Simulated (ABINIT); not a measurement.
# A GW run on BN (R3m) in ABINIT, with inputs changed, part 2 of 2

What do changed inputs do to GW on BN (R3m)?

ABINIT 10.8.3.22 (patched build); LDA and many-body steps on it, plane waves. Known limits of the many-body steps: not at the basis limit; coarse k mesh.

So far. Step 3 (Base): The gap on the mesh goes from 4.68 eV to 6.54 eV, a correction of +1.86 eV. Step 4 (Broadening of the poles): Against G0W0 in ABINIT (4×4×4 mesh, 12 bands, screening to 87.1 eV, Godby-Needs plasmon pole), the gap moves by +0.000 eV.

## Step 6: Fewer bands in the self-energy

Level of this step: G0W0 on LDA, plane waves, norm-conserving pseudopotentials (ABINIT).

run.abi reads:

```
acell 3*1.0 Angstrom
rprim 
  1.251121783212 0.722335498301 3.372934403305
  -1.251121783212 0.722335498301 3.372934403305
  -0.000000000000 -1.444670996678 3.372934403289
ntypat 2
znucl 5 7
natom 2
typat 1 2
xred 
  0.999671200000 0.999671200000 0.999671200000
  0.332761800000 0.332761800000 0.332761800000
pp_dirpath "pseudos"
pseudos "B.upf, N.upf"
ecut 36
ngkpt 4 4 4
nshiftk 1
shiftk 0 0 0
kptopt 1
chksymbreak 0
istwfk *1
occopt 1
irdwfk 1
optdriver 4
nband 10
gwcalctyp 0
ecutsigx 36
symsigma 1
nkptgw 3
kptgw 
  -0.2500000000 0.2500000000 0.0000000000
  0.5000000000 0.5000000000 0.0000000000
  0.0000000000 0.0000000000 0.0000000000
bdgw 
  3 6
  3 6
  3 7
ecuteps 3.2
irdscr 1
ppmodel 1
indata_prefix "in"
outdata_prefix "out"
tmpdata_prefix "tmp"
```

On the command line:

```console
$ abinit run.abi > log
```

Log:

```text
.Version 10.8.3.22 of ABINIT. v10.8.2 released Aug 2026.

 Symmetries : space group R3 m (#160); Bravais hR (rhombohedral)
[... echo of the input left out ...]
== DATASET  1 ==================================================================
-   mpi_nproc: 1, omp_nthreads: -1 (-1 if OMP is not activated)

--- !DatasetInfo
iteration_state: {dtset: 1, }
dimensions: {natom: 2, nkpt: 13, mband: 10, nsppol: 1, nspinor: 1, nspden: 1, mpw: 1285, }
cutoff_energies: {ecut:  36.0, pawecutdg:  -1.0, }
electrons: {nelect:   8.00000000E+00, charge:   0.00000000E+00, occopt:   1.00000000E+00, tsmear:   1.00000000E-02, }

 SIGMA: Calculation of the GW corrections

 Based on a program developped by R.W. Godby, V. Olevano, G. Onida, and L. Reining.
 Incorporated in ABINIT by V. Olevano, G.-M. Rignanese, and M. Torrent.
.Using double precision arithmetic ; gwpc =  8

[... cell and pseudopotentials left out ...]
--------------------------------------------------------------------------------

 ==== K-mesh for the wavefunctions ====
 Number of points in the irreducible wedge :    13
[... list of points left out ...]
 Together with  6 symmetry operations and time-reversal symmetry
 yields    64 points in the full Brillouin Zone.

 ==== Q-mesh for screening function ====
 Number of points in the irreducible wedge :    13
[... list of points left out ...]
 Together with  6 symmetry operations and time-reversal symmetry
 yields    64 points in the full Brillouin Zone.

 vcoul_init : cutoff-mode = AUXILIARY_FUNCTION
 q-points for optical limit:   1
     1)      0.000010    0.000020    0.000030
 setmesh: FFT mesh size selected  =    40x   40x   40
          total number of points  =        64000

 Number of electrons calculated from density =    8.0000; Expected =    8.0000
[...]
number of plane-waves for wavefunctions          1259
 number of bands                                    12
 number of q-points in IBZ                          13
 number of frequencies                               2
 number of real frequencies                          1
 number of imag frequencies                          1

 matrix elements of self-energy operator (all in [eV])

 Perturbative Calculation

--- !SelfEnergy_ee
iteration_state: {dtset: 1, }
kpoint     : [  -0.250,    0.250,    0.000, ]
spin       : 1
KS_gap     :    6.314
QP_gap     :    8.502
Delta_QP_KS:    2.189
data: !SigmaeeData |
     Band     E0 <VxcDFT>   SigX SigC(E0)      Z dSigC/dE  Sig(E)    E-E0       E
        3  -3.405 -16.396 -22.369   5.016   0.790  -0.266 -17.152  -0.756  -4.161
        4   1.848 -16.057 -19.536   3.446   0.811  -0.233 -16.084  -0.027   1.821
        5   8.161 -11.896  -6.017  -3.280   0.832  -0.202  -9.734   2.162  10.324
[...]
--- !SelfEnergy_ee
iteration_state: {dtset: 1, }
kpoint     : [   0.500,    0.500,    0.000, ]
spin       : 1
KS_gap     :    5.326
QP_gap     :    7.388
Delta_QP_KS:    2.062
data: !SigmaeeData |
     Band     E0 <VxcDFT>   SigX SigC(E0)      Z dSigC/dE  Sig(E)    E-E0       E
[...]
--- !SelfEnergy_ee
iteration_state: {dtset: 1, }
kpoint     : [   0.000,    0.000,    0.000, ]
spin       : 1
KS_gap     :    6.183
QP_gap     :    7.632
Delta_QP_KS:    1.449
data: !SigmaeeData |
     Band     E0 <VxcDFT>   SigX SigC(E0)      Z dSigC/dE  Sig(E)    E-E0       E
[...]
6  14.067 -14.384  -7.315  -3.212   0.845  -0.184 -11.125   3.259  17.326
        7  14.067 -14.384  -7.315  -3.212   0.845  -0.184 -11.125   3.259  17.326

== END DATASET(S) ==============================================================
================================================================================

 -outvars: echo values of variables after computation  --------
           etotal      0.0000000000E+00
            nband          10
             nkpt          13
          spgroup         160
 [... the other variables as echoed above ...]

 Calculation completed.
```

It took 3.1 s on 1 MPI rank of Arm Neoverse V1, shared host; peak memory 0.13 GiB.

This step gave:

```
G0W0 gap on the points computed              : 6.551 eV
starting gap on the mesh                     : 4.679 eV
k of the valence top                         : -0.25, 0.25, 0
k of the conduction bottom                   : 0.5, 0.5, 0
Z at the valence top                         : 0.811
Z at the conduction bottom                   : 0.844
least direct G0W0 gap on the computed points : 7.388 eV
```

## Step 7: Exchange cutoff

Changes to run.abi since step 6:

```diff
@@ -24,5 +24,5 @@
 optdriver 4
-nband 10
+nband 12
 gwcalctyp 0
-ecutsigx 36
+ecutsigx 5.4
 symsigma 1
```

On the command line:

```console
$ abinit run.abi > log
```

Log:

```text
.Version 10.8.3.22 of ABINIT. v10.8.2 released Aug 2026.

 Symmetries : space group R3 m (#160); Bravais hR (rhombohedral)
[... echo of the input left out ...]
== DATASET  1 ==================================================================
-   mpi_nproc: 1, omp_nthreads: -1 (-1 if OMP is not activated)

--- !DatasetInfo
iteration_state: {dtset: 1, }
dimensions: {natom: 2, nkpt: 13, mband: 12, nsppol: 1, nspinor: 1, nspden: 1, mpw: 1285, }
cutoff_energies: {ecut:  36.0, pawecutdg:  -1.0, }
electrons: {nelect:   8.00000000E+00, charge:   0.00000000E+00, occopt:   1.00000000E+00, tsmear:   1.00000000E-02, }

 SIGMA: Calculation of the GW corrections

 Based on a program developped by R.W. Godby, V. Olevano, G. Onida, and L. Reining.
 Incorporated in ABINIT by V. Olevano, G.-M. Rignanese, and M. Torrent.
.Using double precision arithmetic ; gwpc =  8

[... cell and pseudopotentials left out ...]
--------------------------------------------------------------------------------

 ==== K-mesh for the wavefunctions ====
 Number of points in the irreducible wedge :    13
[... list of points left out ...]
 Together with  6 symmetry operations and time-reversal symmetry
 yields    64 points in the full Brillouin Zone.

 ==== Q-mesh for screening function ====
 Number of points in the irreducible wedge :    13
[... list of points left out ...]
 Together with  6 symmetry operations and time-reversal symmetry
 yields    64 points in the full Brillouin Zone.

 vcoul_init : cutoff-mode = AUXILIARY_FUNCTION
 q-points for optical limit:   1
     1)      0.000010    0.000020    0.000030
 setmesh: FFT mesh size selected  =    25x   25x   25
          total number of points  =        15625

 Number of electrons calculated from density =    8.0000; Expected =    8.0000
[...]
number of plane-waves for wavefunctions          1259
 number of bands                                    12
 number of q-points in IBZ                          13
 number of frequencies                               2
 number of real frequencies                          1
 number of imag frequencies                          1

 matrix elements of self-energy operator (all in [eV])

 Perturbative Calculation

--- !SelfEnergy_ee
iteration_state: {dtset: 1, }
kpoint     : [  -0.250,    0.250,    0.000, ]
spin       : 1
KS_gap     :    6.314
QP_gap     :    8.108
Delta_QP_KS:    1.794
data: !SigmaeeData |
     Band     E0 <VxcDFT>   SigX SigC(E0)      Z dSigC/dE  Sig(E)    E-E0       E
        3  -3.405 -16.396 -21.889   4.899   0.789  -0.268 -16.864  -0.469  -3.874
        4   1.848 -16.057 -18.888   3.299   0.809  -0.236 -15.678   0.379   2.227
        5   8.161 -11.896  -5.818  -3.457   0.829  -0.206  -9.722   2.174  10.335
[...]
--- !SelfEnergy_ee
iteration_state: {dtset: 1, }
kpoint     : [   0.500,    0.500,    0.000, ]
spin       : 1
KS_gap     :    5.326
QP_gap     :    7.036
Delta_QP_KS:    1.710
data: !SigmaeeData |
     Band     E0 <VxcDFT>   SigX SigC(E0)      Z dSigC/dE  Sig(E)    E-E0       E
[...]
--- !SelfEnergy_ee
iteration_state: {dtset: 1, }
kpoint     : [   0.000,    0.000,    0.000, ]
spin       : 1
KS_gap     :    6.183
QP_gap     :    7.165
Delta_QP_KS:    0.982
data: !SigmaeeData |
     Band     E0 <VxcDFT>   SigX SigC(E0)      Z dSigC/dE  Sig(E)    E-E0       E
[...]
6  14.067 -14.384  -6.957  -3.487   0.840  -0.191 -11.076   3.309  17.375
        7  14.067 -14.384  -6.957  -3.487   0.840  -0.191 -11.076   3.309  17.375

== END DATASET(S) ==============================================================
================================================================================

 -outvars: echo values of variables after computation  --------
           etotal      0.0000000000E+00
            nband          12
             nkpt          13
          spgroup         160
 [... the other variables as echoed above ...]

 Calculation completed.
```

Elapsed: 2.4 s, on 1 MPI rank; peak memory 0.11 GiB.

Numbers from this step:

```
G0W0 gap on the points computed              : 6.143 eV
starting gap on the mesh                     : 4.679 eV
k of the valence top                         : -0.25, 0.25, 0
k of the conduction bottom                   : 0.5, 0.5, 0
Z at the valence top                         : 0.809
Z at the conduction bottom                   : 0.842
least direct G0W0 gap on the computed points : 7.036 eV
```

## Step 8: A keyword of another program

Changes to run.abi since step 7:

```diff
@@ -26,3 +26,3 @@
 gwcalctyp 0
-ecutsigx 5.4
+ecutsigx 36
 symsigma 1
@@ -40,2 +40,3 @@
 ppmodel 1
+ecut_chi 100
 indata_prefix "in"
```

On the command line:

```console
$ abinit run.abi > log
```

Log:

```text
.Version 10.8.3.22 of ABINIT. v10.8.2 released Aug 2026.

 Symmetries : space group R3 m (#160); Bravais hR (rhombohedral)
================================================================================
 Values of the parameters that define the memory need of the present run
     intxc =       0    ionmov =       0      iscf =       7    lmnmax =       4
     lnmax =       4     mgfft =      40  mpssoang =       2    mqgrid =    3001
     natom =       2  nloc_mem =       1    nspden =       1   nspinor =       1
    nsppol =       1      nsym =       6    n1xccc =    2501    ntypat =       2
    occopt =       1   xclevel =       1
-    mband =          12        mffmem =           1         mkmem =          13
       mpw =        1285          nfft =       64000          nkpt =          13
================================================================================
  Rough estimation (10% accuracy) of disk space for files :
================================================================================

--------------------------------------------------------------------------------
------------- Echo of variables that govern the present computation ------------
--------------------------------------------------------------------------------
 -outvars: echo values of preprocessed input variables --------
            acell      1.8897261259E+00  1.8897261259E+00  1.8897261259E+00 Bohr

             bdgw           3       6       3       6       3       7
      chksymbreak           0
             ecut      3.60000000E+01 Hartree
          ecuteps      3.20000000E+00 Hartree
         ecutsigx      3.60000000E+01 Hartree
          ecutwfn      3.60000000E+01 Hartree
-          fftalg         112
           irdscr           1
           irdwfk           1

              ixc       -1012
              kpt      0.00000000E+00  0.00000000E+00  0.00000000E+00
                       2.50000000E-01  0.00000000E+00  0.00000000E+00
                       5.00000000E-01  0.00000000E+00  0.00000000E+00
                       2.50000000E-01  2.50000000E-01  0.00000000E+00
[...]
kptgw     -2.50000000E-01  2.50000000E-01  0.00000000E+00
[...]
kptrlatt        4    0    0      0    4    0      0    0    4
          kptrlen      1.89142202E+01
P           mkmem          13
            natom           2
            nband          12
            ngfft          40      40      40
             nkpt          13
           nkptgw           3
           npweps          29
          npwsigx        1259
           npwwfn        1259
             nsym           6
           ntypat           2
              occ      2.000000  2.000000  2.000000  2.000000  0.000000  0.000000
                       0.000000  0.000000  0.000000  0.000000  0.000000  0.000000
        optdriver           4
            rprim      1.2511217832E+00  7.2233549830E-01  3.3729344033E+00
[...]
-0.0000000000E+00 -1.4446709967E+00  3.3729344033E+00
          spgroup         160

             xred      9.9967120000E-01  9.9967120000E-01  9.9967120000E-01
                       3.3276180000E-01  3.3276180000E-01  3.3276180000E-01
            znucl        5.00000    7.00000

================================================================================

 chkinp: Checking input parameters for consistency.

--- !ERROR
message: |
    Found token: `ECUT_CHI` in the input file.
    This name is not one of the registered input variable names (see
    Action: check your input file. Perhaps you mistyped the input variable,
    or specified "img", although this was not permitted for this input variable.

--- from the log ---
Found token: `ECUT_CHI` in the input file.
    This name is not one of the registered input variable names (see
    Action: check your input file. Perhaps you mistyped the input variable,
    or specified "img", although this was not permitted for this input variable.
```

Run time: 0.19 s. Hardware: 1 MPI rank; peak memory 0.05 GiB.

The run stopped with an error after 0.19 s.

The program's words: Found token: `ECUT_CHI` in the input file. This name is not one of the registered input variable names (see Action: check your input file. Perhaps you mistyped the input variable, or specified "img", although this was not permitted for this input variable.

The fault put into this input: a keyword of another program.

## Step 9: More bands than the file holds

Changes to run.abi since step 8:

```diff
@@ -24,3 +24,3 @@
 optdriver 4
-nband 12
+nband 36
 gwcalctyp 0
@@ -40,3 +40,2 @@
 ppmodel 1
-ecut_chi 100
 indata_prefix "in"
```

On the command line:

```console
$ abinit run.abi > log
```

Log:

```text
.Version 10.8.3.22 of ABINIT. v10.8.2 released Aug 2026.

 Symmetries : space group R3 m (#160); Bravais hR (rhombohedral)
================================================================================
 Values of the parameters that define the memory need of the present run
     intxc =       0    ionmov =       0      iscf =       7    lmnmax =       4
     lnmax =       4     mgfft =      40  mpssoang =       2    mqgrid =    3001
     natom =       2  nloc_mem =       1    nspden =       1   nspinor =       1
    nsppol =       1      nsym =       6    n1xccc =    2501    ntypat =       2
    occopt =       1   xclevel =       1
-    mband =          36        mffmem =           1         mkmem =          13
       mpw =        1285          nfft =       64000          nkpt =          13
================================================================================
  Rough estimation (10% accuracy) of disk space for files :
================================================================================

--------------------------------------------------------------------------------
------------- Echo of variables that govern the present computation ------------
--------------------------------------------------------------------------------
 -outvars: echo values of preprocessed input variables --------
            acell      1.8897261259E+00  1.8897261259E+00  1.8897261259E+00 Bohr

             bdgw           3       6       3       6       3       7
      chksymbreak           0
             ecut      3.60000000E+01 Hartree
          ecuteps      3.20000000E+00 Hartree
         ecutsigx      3.60000000E+01 Hartree
          ecutwfn      3.60000000E+01 Hartree
-          fftalg         112
           irdscr           1
           irdwfk           1

[...]
cutoff_energies: {ecut:  36.0, pawecutdg:  -1.0, }
electrons: {nelect:   8.00000000E+00, charge:   0.00000000E+00, occopt:   1.00000000E+00, tsmear:   1.00000000E-02, }

 SIGMA: Calculation of the GW corrections

 Based on a program developped by R.W. Godby, V. Olevano, G. Onida, and L. Reining.
 Incorporated in ABINIT by V. Olevano, G.-M. Rignanese, and M. Torrent.
.Using double precision arithmetic ; gwpc =  8

 Real(R)+Recip(G) space primitive vectors, cartesian coordinates (Bohr,Bohr^-1):
 R(1)=  2.3642775  1.3650163  6.3739223  G(1)=  0.2114811  0.1220987  0.0522964
 R(2)= -2.3642775  1.3650163  6.3739223  G(2)= -0.2114811  0.1220987  0.0522964
 R(3)=  0.0000000 -2.7300325  6.3739223  G(3)=  0.0000000 -0.2441973  0.0522964
 Unit cell volume ucvol=  1.2342249E+02 bohr^3
 Angles (23,13,12)=  3.98719868E+01  3.98719868E+01  3.98719868E+01 degrees

--- Pseudopotential description ------------------------------------------------
- B Generated using ONCVPSP code by D. R. Hamann
-  5.00000   3.00000  180309                  znucl, zion, pspdat
12 -1012 1 -1 1498                            pspcod,pspxc,lmax,lloc,mmax
     nproj     2     2
  pspatm : epsatm=    3.19369156
         --- l  ekb(1:nproj) -->
[...]
pspatm: atomic psp has been read  and splines computed

- N Generated using ONCVPSP code by D. R. Hamann
-  7.00000   5.00000  180309                  znucl, zion, pspdat
12 -1012 1 -1 1058                            pspcod,pspxc,lmax,lloc,mmax
     nproj     2     2
  pspatm : epsatm=    5.30777321
         --- l  ekb(1:nproj) -->
             0    7.408032    0.617798
             1   -4.361519   -1.032581
 pspatm: atomic psp has been read  and splines computed

   6.80117181E+01                                ecore*ucvol(ha*bohr**3)
--------------------------------------------------------------------------------

--- !ERROR
message: |
    Number of bands stored WFK file is less than required.
    WFK mband: 16, self-energy nband: 36

--- from the log ---
Number of bands stored WFK file is less than required.
    WFK mband: 16, self-energy nband: 36
```

Wall time 1.2 s (1 MPI rank); peak memory 0.05 GiB.

The run stopped with an error after 1.2 s.

The program's words: Number of bands stored WFK file is less than required. WFK mband: 16, self-energy nband: 36

The fault put into this input: more bands than the file holds.

## Step 10: The runs together

Times are wall times on 1 MPI rank of Arm Neoverse V1, shared host, good to a factor of about two. A run's time includes the screening step that it read.

| run | mesh | bands | screening cutoff (eV) | DFT gap (eV) | gap on the mesh (eV) | direct (eV) | ε∞ used | time |
| --- | --- | --- | --- | --- | --- | --- | --- | --- |
| base | 4×4×4 | 12 | 87.1 | 4.679 | 6.540 | 7.363 | 3.87 | 7.2 s |
| broadening of the poles | 4×4×4 | 12 | 87.1 | 4.679 | 6.540 | 7.363 | 3.87 | 7.2 s |
| smaller part of the screening matrix | 4×4×4 | 12 | 21.8 | 4.679 | 7.231 | 8.041 | 3.87 | 7.1 s |
| fewer bands in the self-energy | 4×4×4 | 10 | 87.1 | 4.679 | 6.551 | 7.388 | 3.87 | 7 s |
| exchange cutoff | 4×4×4 | 12 | 87.1 | 4.679 | 6.143 | 7.036 | 3.87 | 6.4 s |

## Step 11: Results

| Item | Value |
| --- | --- |
| base | 6.540 eV |
| broadening of the poles | 6.540 eV |
| smaller part of the screening matrix | 7.231 eV |
| fewer bands in the self-energy | 6.551 eV |
| exchange cutoff | 6.143 eV |
| known limits | not at the basis limit; coarse k mesh |

**Reading.** Broadening of the poles: no change against base (keys changed: zcut). Smaller part of the screening matrix: +0.691 eV against base (keys changed: ecuteps). Fewer bands in the self-energy: +0.011 eV against base (keys changed: nband). Exchange cutoff: −0.397 eV against base (keys changed: ecutsigx). Bands and cutoff are finite, so the gap is not at the basis limit. The miss can reach some tenths of an eV and take either sign; the mesh is an error of its own. In the G0W0 runs levels were corrected at 3 k points alone, so a gap called «on the mesh» is the least over those, and an edge elsewhere would be missed. The 4×4×4 mesh is coarse for this cell, which bears on the long-range parts of exchange and screening.

[Paths, hosts, dates, memory and timing lines, banners, echoed tables and standing remarks are left out of the program output.]

[Logs are printed without paths, hosts, clocks, repeated set-up lines and the standing remarks that a program may print on its own settings, such as how far it seeks lower states.]

[Runs of the session that timed out or met a known fault of the program may be left out.]

[Hosts, paths, dates, database ids (printed as entryN), source tags and the programs' standing remarks are cut or masked in the printed files.]

[G0W0 gaps are taken among the corrected bands and points alone; a level outside them can change the order at an edge.]

[Where the unnamed code stands beside ABINIT at settings called matched, ABINIT's density can come from a denser mesh and the files from another edition; pairs whose starting gaps differed by over 0.03 eV were left out, so agreement reads better than it is.]
